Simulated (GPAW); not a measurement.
# Magnetic state of CrB2 from several starts

Does CrB2 prefer parallel or opposed moments, or none?

Calculated with GPAW 26.7.0; PBE; plane waves with GPAW's PAW setups, scalar-relativistic.

This is a report of a sequence of runs, with most program output left out.

### 1. The starting structure

It takes space group P6/mmm (No. 191, hexagonal). The conventional cell has a = 2.970 Å, b = 2.970 Å, c = 3.070 Å, α = 90.00°, β = 90.00°, γ = 120.00°. Cr has 12 B at 2.30 Å nearest. Nearest to B lie 3 B at 1.71 Å and 6 Cr at 2.30 Å. Farther neighbours are not listed.

### 2. Start 1: ferro +

Parallel moments need no larger cell; this start tests for a ferromagnetic state only.

order1.py

```python
import json
import numpy as np
from ase import Atoms
from ase.parallel import paropen, parprint
from gpaw import GPAW

atoms = Atoms(['Cr', 'B', 'B'],
    cell=[[2.97, 0.0, 0.0],
         [-1.485, 2.57209545, 0.0],
         [0.0, 0.0, 3.07]],
    scaled_positions=[[0.0, 0.0, 0.0],
         [0.33333333, 0.66666667, 0.5],
         [0.66666667, 0.33333333, 0.5]],
    pbc=True,
    magmoms=[2.5, 0.0, 0.0])
atoms.calc = GPAW(mode={'name': 'pw', 'ecut': 700},
    xc='PBE',
    kpts={'size': (14, 14, 12), 'gamma': True},
    occupations={'name': 'fermi-dirac', 'width': 0.05},
    convergence={'density': 1e-05, 'energy': 1e-05},
    maxiter=200,
    symmetry={'tolerance': 1e-4},
    txt='order1.txt')
e = atoms.get_potential_energy(force_consistent=True)
res = {'free_energy': e, 'energy_sigma0': atoms.get_potential_energy(), 'fermi_energy': atoms.calc.get_fermi_level()}
res['moments'] = atoms.get_magnetic_moments().tolist()
res['total'] = atoms.get_magnetic_moment()
parprint('site moments (muB):', np.round(res['moments'], 3))
parprint(f"total moment: {res['total']:.3f} muB")
parprint(f'free energy: {e:.6f} eV')
atoms.calc.write('order1.gpw')
with paropen('results.json', 'w') as f:
    json.dump(res, f)
```

Run with:

```sh
> OMP_NUM_THREADS=1 mpirun -n 4 gpaw python order1.py > order1.log
```

The job ended after 30 s (4 MPI ranks of Arm Neoverse V1, shared host; peak memory 0.74 GiB).

Spin moment in the augmentation sphere by atom:

```
atom  spin moment in the augmentation sphere (μB)
 Cr1                                         1.32
  B2                                        -0.01
  B3                                        -0.01
```

Numbers from this step:

```
magnetization : 1.340 μB
final state   : ferromagnetic
```

After 15 cycles the largest moment stands at 1.32 μB.

### 3. Start 2: antiferro q=(0,1/2,0) +-

An opposed order shows whether the pairs that it reverses prefer unlike signs.

This order needs a doubled cell of 6 atoms. Its mesh is chosen so that both cells sample the same points.

order2.py

```python
import json
import numpy as np
from ase import Atoms
from ase.parallel import paropen, parprint
from gpaw import GPAW

atoms = Atoms(['Cr', 'Cr', 'B', 'B', 'B', 'B'],
    cell=[[2.97, 0.0, 0.0],
         [-2.97, 5.1441909, 0.0],
         [0.0, 0.0, 3.07]],
    scaled_positions=[[0.0, 0.0, 0.0],
         [0.0, 0.5, 0.0],
         [0.33333333, 0.33333333, 0.5],
         [0.33333333, 0.83333333, 0.5],
         [0.66666667, 0.16666667, 0.5],
         [0.66666667, 0.66666667, 0.5]],
    pbc=True,
    magmoms=[2.5, -2.5, 0.0, 0.0, 0.0, 0.0])
atoms.calc = GPAW(mode={'name': 'pw', 'ecut': 700},
    xc='PBE',
    kpts={'size': (14, 7, 12), 'gamma': True},
    occupations={'name': 'fermi-dirac', 'width': 0.05},
    convergence={'density': 1e-05, 'energy': 1e-05},
    maxiter=200,
    symmetry={'tolerance': 1e-4},
    txt='order2.txt')
e = atoms.get_potential_energy(force_consistent=True)
res = {'free_energy': e, 'energy_sigma0': atoms.get_potential_energy(), 'fermi_energy': atoms.calc.get_fermi_level()}
res['moments'] = atoms.get_magnetic_moments().tolist()
res['total'] = atoms.get_magnetic_moment()
parprint('site moments (muB):', np.round(res['moments'], 3))
parprint(f"total moment: {res['total']:.3f} muB")
parprint(f'free energy: {e:.6f} eV')
atoms.calc.write('order2.gpw')
with paropen('results.json', 'w') as f:
    json.dump(res, f)
```

Run with:

```sh
> OMP_NUM_THREADS=1 mpirun -n 4 gpaw python order2.py > order2.log
```

Elapsed: 2.9 min, on 4 MPI ranks; peak memory 1.4 GiB; 11 min of CPU time.

Spin moment in the augmentation sphere by atom:

```
atom  spin moment in the augmentation sphere (μB)
 Cr1                                         1.37
 Cr2                                        -1.37
  B3                                         0.00
  B4                                         0.00
  B5                                         0.00
  B6                                         0.00
```

Numbers from this step:

```yaml
magnetization: 0 μB
final_state: antiferromagnetic
```

It lies 43.5 meV a seeded atom under the first start, and its largest moment is 1.37 μB against 1.32 μB.

### 4. Start 3: antiferro q=(0,1/2,1/2) +-

Reversing part of the moments tests the sign of the couplings between them.

The cell is doubled to 6 atoms to hold this order. Its mesh is not equivalent to the first one.

order3.py is the script of step 3 with these lines changed:

```diff
@@ -9,9 +9,9 @@
          [-2.97, 5.1441909, 0.0],
-         [0.0, 0.0, 3.07]],
+         [-1.485, 2.57209545, 3.07]],
     scaled_positions=[[0.0, 0.0, 0.0],
          [0.0, 0.5, 0.0],
-         [0.33333333, 0.33333333, 0.5],
-         [0.33333333, 0.83333333, 0.5],
-         [0.66666667, 0.16666667, 0.5],
-         [0.66666667, 0.66666667, 0.5]],
+         [0.33333333, 0.08333333, 0.5],
+         [0.33333333, 0.58333333, 0.5],
+         [0.66666667, 0.91666667, 0.5],
+         [0.66666667, 0.41666667, 0.5]],
     pbc=True,
@@ -20,3 +20,3 @@
     xc='PBE',
-    kpts={'size': (14, 7, 12), 'gamma': True},
+    kpts={'size': (14, 14, 14), 'gamma': True},
     occupations={'name': 'fermi-dirac', 'width': 0.05},
@@ -25,3 +25,3 @@
     symmetry={'tolerance': 1e-4},
-    txt='order2.txt')
+    txt='order3.txt')
 e = atoms.get_potential_energy(force_consistent=True)
@@ -33,3 +33,3 @@
 parprint(f'free energy: {e:.6f} eV')
-atoms.calc.write('order2.gpw')
+atoms.calc.write('order3.gpw')
 with paropen('results.json', 'w') as f:
```

Run with:

```sh
> OMP_NUM_THREADS=1 mpirun -n 4 gpaw python order3.py > order3.log
```

It took 9.9 min on 4 MPI ranks; peak memory 2.2 GiB; 39 min of CPU time.

Spin moment in the augmentation sphere by atom:

```
atom  spin moment in the augmentation sphere (μB)
 Cr1                                         1.50
 Cr2                                        -1.50
  B3                                         0.00
  B4                                         0.00
  B5                                         0.00
  B6                                         0.00
```

Numbers from this step:

| Property | Result |
| --- | --- |
| magnetization | 0 μB |
| final state | antiferromagnetic |

It lies 6.13 meV a seeded atom over the first start, and its largest moment is 1.50 μB against 1.32 μB.

### 5. Order 4, typed as antiferro q=(0,0,1/2) +-

This order needs a doubled cell of 6 atoms. Its mesh is chosen so that both cells sample the same points.

order4.py

```python
import json
import numpy as np
from ase import Atoms
from ase.parallel import paropen, parprint
from gpaw import GPAW

atoms = Atoms(['Cr', 'Cr', 'B', 'B', 'B', 'B'],
    cell=[[2.97, 0.0, 0.0],
         [-1.485, 2.57209545, 0.0],
         [0.0, 0.0, 6.14]],
    scaled_positions=[[0.0, 0.0, 0.0],
         [0.0, 0.0, 0.5],
         [0.33333333, 0.66666667, 0.25],
         [0.33333333, 0.66666667, 0.75],
         [0.66666667, 0.33333333, 0.25],
         [0.66666667, 0.33333333, 0.75]],
    pbc=True,
    magmoms=[2.5, -2.5, 0.0, 0.0, 0.0, 0.0])
atoms.calc = GPAW(mode={'name': 'pw', 'ecut': 700},
    xc='PBE',
    kpts={'size': (14, 14, 6), 'gamma': True},
    occupations={'name': 'fermi-dirac', 'width': 0.05},
    convergence={'density': 1e-05, 'energy': 1e-05},
    maxiter=200,
    symmetry={'tolerance': 1e-4},
    txt='order4.txt')
e = atoms.get_potential_energy(force_consistent=True)
res = {'free_energy': e, 'energy_sigma0': atoms.get_potential_energy(), 'fermi_energy': atoms.calc.get_fermi_level()}
res['moments'] = atoms.get_magnetic_moments().tolist()
res['total'] = atoms.get_magnetic_moment()
parprint('site moments (muB):', np.round(res['moments'], 3))
parprint(f"total moment: {res['total']:.3f} muB")
parprint(f'free energy: {e:.6f} eV')
atoms.calc.write('order4.gpw')
with paropen('results.json', 'w') as f:
    json.dump(res, f)
```

Run with:

```sh
> OMP_NUM_THREADS=1 mpirun -n 4 gpaw python order4.py > order4.log
```

Elapsed: 53 s, on 4 MPI ranks; peak memory 0.92 GiB.

Read from the output:

* magnetization: 0 μB
* final state: antiferromagnetic
* largest moment: 1.520 μB

It lies 25.4 meV a seeded atom over the first start, and its largest moment is 1.52 μB against 1.32 μB.

### 6. Start 5: no spin polarisation

A run without seeds gives the energy of the state without moments.

nospin.py

```python
import json
import numpy as np
from ase import Atoms
from ase.parallel import paropen, parprint
from gpaw import GPAW

atoms = Atoms(['Cr', 'B', 'B'],
    cell=[[2.97, 0.0, 0.0],
         [-1.485, 2.57209545, 0.0],
         [0.0, 0.0, 3.07]],
    scaled_positions=[[0.0, 0.0, 0.0],
         [0.33333333, 0.66666667, 0.5],
         [0.66666667, 0.33333333, 0.5]],
    pbc=True)
atoms.calc = GPAW(mode={'name': 'pw', 'ecut': 700},
    xc='PBE',
    kpts={'size': (14, 14, 12), 'gamma': True},
    occupations={'name': 'fermi-dirac', 'width': 0.05},
    convergence={'density': 1e-05, 'energy': 1e-05},
    maxiter=200,
    symmetry={'tolerance': 1e-4},
    txt='nospin.txt')
e = atoms.get_potential_energy(force_consistent=True)
res = {'free_energy': e, 'energy_sigma0': atoms.get_potential_energy(), 'fermi_energy': atoms.calc.get_fermi_level()}
parprint(f'free energy: {e:.6f} eV')
atoms.calc.write('nospin.gpw')
with paropen('results.json', 'w') as f:
    json.dump(res, f)
```

Run with:

```sh
> OMP_NUM_THREADS=1 mpirun -n 4 gpaw python nospin.py > nospin.log
```

Wall time 14 s (4 MPI ranks); peak memory 0.67 GiB; 55 s of CPU time.

This step gave:

| Quantity | Value |
| --- | --- |
| final state | non-magnetic (no spin polarisation) |

It lies 90.5 meV a seeded atom over the first start.

### 7. The states side by side

These are free energies at a smearing of 0.05 eV, so its entropy term is in the differences. They are divided by the number of seeded atoms, so that cells of unlike size compare. Wavevectors q in the names are fractions of the reciprocal vectors of the first run's cell.

Orders:

```
                     start        final state  typed order kept  energy over the lowest (meV a seeded atom)  largest site moment (μB)  net moment (μB a primitive cell)  mesh matched  CPU time (s)
                   ferro +      ferromagnetic               yes                                       43.47                     1.324                              1.34           yes           119
  antiferro q=(0,1/2,0) +-  antiferromagnetic               yes                                           0                      1.37                                 0           yes         688.5
antiferro q=(0,1/2,1/2) +-  antiferromagnetic               yes                                       49.59                     1.499                                 0            no          2366
  antiferro q=(0,0,1/2) +-  antiferromagnetic               yes                                       68.85                      1.52                                 0           yes         211.6
      no spin polarisation       non-magnetic                 -                                       133.9                         0                                 0           yes         54.56
```

### 8. Results

```json
{"lowest state found": "antiferromagnetic (typed antiferro q=(0,1/2,0) +-)", "largest site moment": "1.37 μB", "next state": "ferromagnetic, 43.5 meV a seeded atom higher", "energy gained by spin polarisation": "134 meV a seeded atom"}
```

**Reading.** The lowest state found is antiferromagnetic, reached from the start antiferro q=(0,1/2,0) +-, with moments up to 1.37 μB. The next state costs 43 meV a seeded atom. 1 run used a mesh that is not equivalent to the first; such rows stand in the table but are not ranked, since the mesh alone shifts their energies. The k meshes of the cells are not all equivalent, which blurs small differences. Only 5 starts are shown; other collinear patterns, canted and longer-period orders are not.

[Logs and program files are shortened in this print: banners, set-up blocks, solver, clock and traceback lines can be left out without a mark of their own.]

[Logs are printed without paths, hosts, clocks, repeated set-up lines and the standing remarks that a program may print on its own settings, such as how far it seeks lower states.]

[Hosts, paths, dates, database ids (printed as entryN), source tags and the programs' standing remarks are cut or masked in the printed files.]

[Where a cell is said to come from a database of computed structures, the database is the Materials Project.]
